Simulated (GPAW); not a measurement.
# A resonance of the F K edge of KF (Carobbiite, Fm-3m) against bond length

The cell was scaled uniformly, with the atoms at fixed fractional places, and the F K spectrum of atom 2 (6 K at 2.67 Å (octahedral, site symmetry m-3m) at V × 1) was computed each time (GPAW, PBE, full core hole (charged cell), 12-atom cell with 6.5 Å between holes, 3×3×3 k points, dipole transitions, Gaussian full width 0.9 eV up to 4 eV, rising linearly to 3.5 eV at 25 eV). One of the maxima over 12 eV that can be followed through the series is drawn at random; its energy counts from each run's own zero, the lowest empty level, and is refined by a parabola through three grid points.

| volume | nearest distance R (Å) | maximum (eV) |
| --- | --- | --- |
| V × 0.94 | 2.617 | ? |
| V × 0.97 | 2.645 | 18.38 |
| V × 1 | 2.672 | 18.13 |
| V × 1.03 | 2.698 | 17.89 |

**Question.** A scattering resonance should follow E = a + b/R². Fit this to the given rows and predict the maximum at V × 0.94.

With x = 1/R²: 0.14294, 0.14006 and 0.13738 Å⁻², mean 0.14013; the mean of E is 18.133 eV. Σ(x − x̄)(E − Ē) = 0.001363 and Σ(x − x̄)² = 1.546e-05, so b = 88.1 eV Å² and a = 18.133 − 88.1 × 0.14013 = 5.79 eV. The line passes the given rows within 0.00 eV. At R = 2.617 Å, x = 0.14601 and E = 18.65 eV. The run gives 18.64 eV: the extrapolation misses by +0.01 eV, against a total move of 0.75 eV over the series. The offset a shouldn't be read as the rule's energy origin: the zero itself moves with volume. Over so small a range of R any smooth trend fits this form. The mesh is coarse (0.39 Å⁻¹ between points), so small maxima may be mesh ripples. Lifetime broadening is put in by hand, and intensities beyond about 20 eV depend on it and on the partial waves; weight that the partial waves miss at high energy is lost.

Wall times in the study that this comes from, which may hold more runs than are used here (GPAW, PBE, KF, cutoff 500 eV), all on 2 MPI ranks of Arm Neoverse V1, shared host:

| run | atoms | k-mesh | spectrum's k-mesh | empty bands | core hole | wall time |
| --- | --- | --- | --- | --- | --- | --- |
| SCF | 2 | 8×8×8 | – | – | – | 6.8 s |
| core-level spectrum | 12 | 3×2×3 | 3×3×3 | 139 | FCH | 3.7 min |
| core-level spectrum | 12 | 3×2×3 | 3×3×3 | 131 | FCH | 4.4 min |
| core-level spectrum | 12 | 3×2×3 | 3×3×3 | 135 | FCH | 3.5 min |
| core-level spectrum | 12 | 3×2×3 | 3×3×3 | 143 | FCH | 3.9 min |

[Hosts, paths, dates, database ids (printed as entryN), source tags and the programs' standing remarks are cut or masked in the printed files.]

[Lists of maxima count a maximum above −3 eV only where it reaches 4 % of the highest in the window and stands out from its surroundings by 2 % of it (1.5 % where it reaches 55 %); shoulders and weaker maxima are passed over, and of the rest the first, up to two pre-edge ones and the few strongest are named.]
